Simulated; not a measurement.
## EuMn2As2: parallel and opposed starts

A self-consistent run ends on one state, which hangs on the start. Several orders of EuMn2As2 are therefore started and their energies compared.

Main program and level: unnamed code; PBE with U = 6 eV on Eu f; plane-wave spin-polarised DFT, collinear, PAW, self-consistent single point; PAW set soft_1.

This is a report of a sequence of runs, with most program output left out.

In doubt: couplings from runs with rigid moments are approximate, which bears on exchange couplings and what follows from them.

## 1. Set-up

Symmetry: P-3m1, No. 164, trigonal system. The conventional cell has a = 4.015 Å, b = 4.015 Å, c = 7.125 Å, α = 90.00°, β = 90.00°, γ = 120.00°. Eu has 6 As at 3.04 Å nearest. Nearest to Mn lie 4 As at 2.42 to 2.45 Å. Nearest to As lie 4 Mn at 2.42 to 2.45 Å and 3 Eu at 3.04 Å. Farther neighbours are not listed.

## 2. Order 1, typed as ferro +++

The first start has every moment pointing the same way.

Contents of input.yaml:

```yaml
crystal:
  lattice:
    - [4.014804645, 0.0, 0.0]
    - [-2.0074023225, 3.4769228138, 0.0]
    - [0.0, 0.0, 7.124742]
  atoms:
    - { symbol: Eu, position: [0.0, 0.0, 0.0], spin: 7.0 }
    - { symbol: Mn, position: [0.66666667, 0.33333333, 0.385679], spin: 3.5 }
    - { symbol: Mn, position: [0.33333333, 0.66666667, 0.614321], spin: 3.5 }
    - { symbol: As, position: [0.66666667, 0.33333333, 0.724843] }
    - { symbol: As, position: [0.33333333, 0.66666667, 0.275157] }
magnetization:
  spin_polarized: true
kpoints:
  mp_grid: { grid: [10, 10, 6] }
hamiltonian:
  xc: pbe
  hubbard:
    sites: [{ species: Eu, l: f, u_eff: 6.0 }]
    projectors: ortho-atomic
  pseudopotentials: { kind: paw, paw: { folder: soft_1 } }
scf:
  occupations: { method: fermi_dirac, width: 0.05 }
  lower_state_search: "off"
checkpoint:
  write: ground.run
  compress: false
  write_wavefunctions: false
  write_every: 100000
```

Started as:

```console
$ dft run input.yaml --threads 4 --pin off --max-ram 8192MiB --backend cpu --events-out ev --progress --plain --runs-dir out
```

Elapsed: 41 s, on 4 threads of Arm Neoverse N1, shared host; peak memory 0.94 GiB; 2.6 min of CPU time.

Site moment by atom:

```tsv
atom	site moment (μB)
Eu1	6.86
Mn2	2.54
Mn3	2.54
As4	-0.11
As5	-0.11
```

The run ends ferromagnetic, with moments up to 6.86 μB.

## 3. Order 2, typed as antiferro q=(0,1/2,0) +−+−+−

Wavevectors q are in fractions of the reciprocal vectors of the first cell as typed.

Now an order with opposed moments, at the same cutoff and smearing.

This order needs a doubled cell of 10 atoms.

input.yaml, the sections that differ from step 2:

```yaml
crystal:
  lattice:
    - [4.014804645, 0.0, 0.0]
    - [-4.014804645, 6.9538456276, 0.0]
    - [0.0, 0.0, 7.124742]
  atoms:
    - { symbol: Eu, position: [0.0, 0.0, 0.0], spin: 7.0 }
    - { symbol: Eu, position: [0.0, 0.5, 0.0], spin: -7.0 }
    - { symbol: Mn, position: [0.66666667, 0.166666665, 0.385679], spin: 3.5 }
    - { symbol: Mn, position: [0.66666667, 0.666666665, 0.385679], spin: -3.5 }
    - { symbol: Mn, position: [0.33333333, 0.333333335, 0.614321], spin: 3.5 }
    - { symbol: Mn, position: [0.33333333, 0.833333335, 0.614321], spin: -3.5 }
    - { symbol: As, position: [0.66666667, 0.166666665, 0.724843] }
    - { symbol: As, position: [0.66666667, 0.666666665, 0.724843] }
    - { symbol: As, position: [0.33333333, 0.333333335, 0.275157] }
    - { symbol: As, position: [0.33333333, 0.833333335, 0.275157] }
kpoints:
  mp_grid: { grid: [10, 5, 6] }
# magnetization, hamiltonian, scf, checkpoint: as in step 2
```

Elapsed: 3 min, on 4 threads; peak memory 3 GiB.

Site moment by atom:

```tsv
atom	site moment (μB)
Eu1	6.86
Eu2	-6.86
Mn3	2.95
Mn4	-2.95
Mn5	2.95
Mn6	-2.95
As7	-0.04
As8	0.04
As9	-0.02
As10	0.02
```

The run ends antiferromagnetic, with moments up to 6.86 μB, 10.1 meV an atom below the first run in free energy.

## 4. Start 3: antiferro q=(0,1/2,0) +−+−−+

The density is converged from the given moments; the state reached depends on that start.

The cell is doubled to 10 atoms to hold this order.

Changes to input.yaml since step 3:

```diff
@@ -10,4 +10,4 @@
     - { symbol: Mn, position: [0.66666667, 0.666666665, 0.385679], spin: -3.5 }
-    - { symbol: Mn, position: [0.33333333, 0.333333335, 0.614321], spin: 3.5 }
-    - { symbol: Mn, position: [0.33333333, 0.833333335, 0.614321], spin: -3.5 }
+    - { symbol: Mn, position: [0.33333333, 0.333333335, 0.614321], spin: -3.5 }
+    - { symbol: Mn, position: [0.33333333, 0.833333335, 0.614321], spin: 3.5 }
     - { symbol: As, position: [0.66666667, 0.166666665, 0.724843] }
```

Elapsed: 1.8 min, on 4 threads; peak memory 3.1 GiB; 7 min of CPU time.

Site moment by atom:

```tsv
atom	site moment (μB)
Eu1	6.86
Eu2	-6.86
Mn3	3.19
Mn4	-3.19
Mn5	-3.19
Mn6	3.19
As7	0.00
As8	0.00
As9	0.00
As10	0.00
```

The run ends antiferromagnetic, with moments up to 6.86 μB, 39.3 meV an atom below the first run in free energy.

## 5. Order 4, typed as antiferro q=(0,0,1/2) +−−++−

The cell is doubled to 10 atoms to hold this order.

This run holds the same structure in another cell (b 8.030 → 4.015 Å, c 7.125 → 14.249 Å).

input.yaml, the sections that differ from step 4:

```yaml
crystal:
  lattice:
    - [4.014804645, 0.0, 0.0]
    - [-2.0074023225, 3.4769228138, 0.0]
    - [0.0, 0.0, 14.249484]
  atoms:
    - { symbol: Eu, position: [0.0, 0.0, 0.0], spin: 7.0 }
    - { symbol: Eu, position: [0.0, 0.0, 0.5], spin: -7.0 }
    - { symbol: Mn, position: [0.66666667, 0.33333333, 0.1928395], spin: -3.5 }
    - { symbol: Mn, position: [0.66666667, 0.33333333, 0.6928395], spin: 3.5 }
    - { symbol: Mn, position: [0.33333333, 0.66666667, 0.3071605], spin: 3.5 }
    - { symbol: Mn, position: [0.33333333, 0.66666667, 0.8071605], spin: -3.5 }
    - { symbol: As, position: [0.66666667, 0.33333333, 0.3624215] }
    - { symbol: As, position: [0.66666667, 0.33333333, 0.8624215] }
    - { symbol: As, position: [0.33333333, 0.66666667, 0.1375785] }
    - { symbol: As, position: [0.33333333, 0.66666667, 0.6375785] }
kpoints:
  mp_grid: { grid: [10, 10, 3] }
# magnetization, hamiltonian, scf, checkpoint: as in step 4
```

Elapsed: 40 s, on 4 threads; peak memory 1.6 GiB.

The run ends antiferromagnetic, with moments up to 6.87 μB, 78.3 meV an atom below the first run in free energy.

## 6. Run 5 (antiferro q=(0,1/2,0) +−−++−)

This order needs a doubled cell of 10 atoms.

input.yaml, the sections that differ from step 5:

```yaml
crystal:
  lattice:
    - [4.014804645, 0.0, 0.0]
    - [-4.014804645, 6.9538456276, 0.0]
    - [0.0, 0.0, 7.124742]
  atoms:
    - { symbol: Eu, position: [0.0, 0.0, 0.0], spin: 7.0 }
    - { symbol: Eu, position: [0.0, 0.5, 0.0], spin: -7.0 }
    - { symbol: Mn, position: [0.66666667, 0.166666665, 0.385679], spin: -3.5 }
    - { symbol: Mn, position: [0.66666667, 0.666666665, 0.385679], spin: 3.5 }
    - { symbol: Mn, position: [0.33333333, 0.333333335, 0.614321], spin: 3.5 }
    - { symbol: Mn, position: [0.33333333, 0.833333335, 0.614321], spin: -3.5 }
    - { symbol: As, position: [0.66666667, 0.166666665, 0.724843] }
    - { symbol: As, position: [0.66666667, 0.666666665, 0.724843] }
    - { symbol: As, position: [0.33333333, 0.333333335, 0.275157] }
    - { symbol: As, position: [0.33333333, 0.833333335, 0.275157] }
kpoints:
  mp_grid: { grid: [10, 5, 6] }
# magnetization, hamiltonian, scf, checkpoint: as in step 5
```

It took 1.9 min on 4 threads; peak memory 3.1 GiB.

The run ends antiferromagnetic, with moments up to 6.86 μB, 42.3 meV an atom below the first run in free energy.

## 7. Energies of the orders

Lowest of the starts tried; no proof of the ground state. Ranking, by row:

```tsv
typed order	final state	order kept	energy over the lowest (meV an atom)	energy (meV a magnetic atom)	largest moment (μB)	net moment (μB a cell)	atoms
antiferro q=(0,0,1/2) +--++-	antiferromagnetic	yes	0	0	6.869	0	10
antiferro q=(0,1/2,0) +--++-	antiferromagnetic	yes	35.99	59.98	6.861	0	10
antiferro q=(0,1/2,0) +-+--+	antiferromagnetic	yes	39.04	65.06	6.86	0	10
antiferro q=(0,1/2,0) +-+-+-	antiferromagnetic	yes	68.22	113.7	6.858	0	10
ferro +++	ferromagnetic	yes	78.33	130.6	6.86	12.34	5
```

## 8. Against a Heisenberg model

Couplings from a run on the lowest state (rigid moments), for some of the shells:

```tsv
pair	distance (Å)	mean J (meV)	range within the shell (meV)
Mn–Mn	2.83	-45.5	0
Eu–Mn	3.59	-1.62	0
Eu–Eu	4.01	0.781	0
Mn–Mn	4.01	-6.06	0
Mn–Mn	4.91	-2.07	0
Eu–Mn	4.95	1.60	0
Eu–Mn	5.39	1.14	0
Mn–Mn	5.96	0.226	0
```

With E = −Σ J e·e over ordered pairs, summed pair by pair out to 8.03 Å, the orders cost (meV a magnetic atom):

```tsv
typed order	self-consistent	from the couplings
antiferro q=(0,0,1/2) +--++-	0.0	0.0
antiferro q=(0,1/2,0) +--++-	60.0	34.0
antiferro q=(0,1/2,0) +-+--+	65.1	42.0
antiferro q=(0,1/2,0) +-+-+-	113.7	86.3
ferro +++	130.6	201.5
```

## 9. Summary of results

- lowest state found: antiferromagnetic (typed antiferro q=(0,0,1/2) +−−++−)
- largest site moment in that state: 6.87 μB
- net moment a cell in that state: 0 μB
- next state: antiferromagnetic, 60.0 meV a magnetic atom higher

Of the runs that finished, the antiferromagnetic state from the start «antiferro q=(0,0,1/2) +−−++−» lies lowest, with moments up to 6.87 μB, 60 meV a magnetic atom below the next, another antiferromagnetic state. The couplings rank the orders as the self-consistent runs do; the largest miss is 70.9 meV, on an order at 131 meV.

**Limits.** Only free energies at a smearing of 0.05 eV are compared; with states at the Fermi level the differences shift at zero width. Only the starts of this study were tried, which is no proof of the ground state: further patterns and wavevectors are not in the ranking. The cell is a computed entry of a database, at its computed volume; whether it is the phase that this substance takes at low temperature was not checked, so the results belong to this structure alone. The program's own search for lower states was off in the run that this rests on. The 4f shell is half filled, so it carries no orbital moment to first order.

[Logs and program files are shortened in this print: banners, set-up blocks, solver, clock and traceback lines can be left out without a mark of their own.]

[Logs are printed without paths, hosts, clocks, repeated set-up lines and the standing remarks that a program may print on its own settings, such as how far it seeks lower states.]

[Hosts, paths, dates, database ids (printed as entryN), source tags and the programs' standing remarks are cut or masked in the printed files.]

[Where a cell is said to come from a database of computed structures, the database is the Materials Project.]
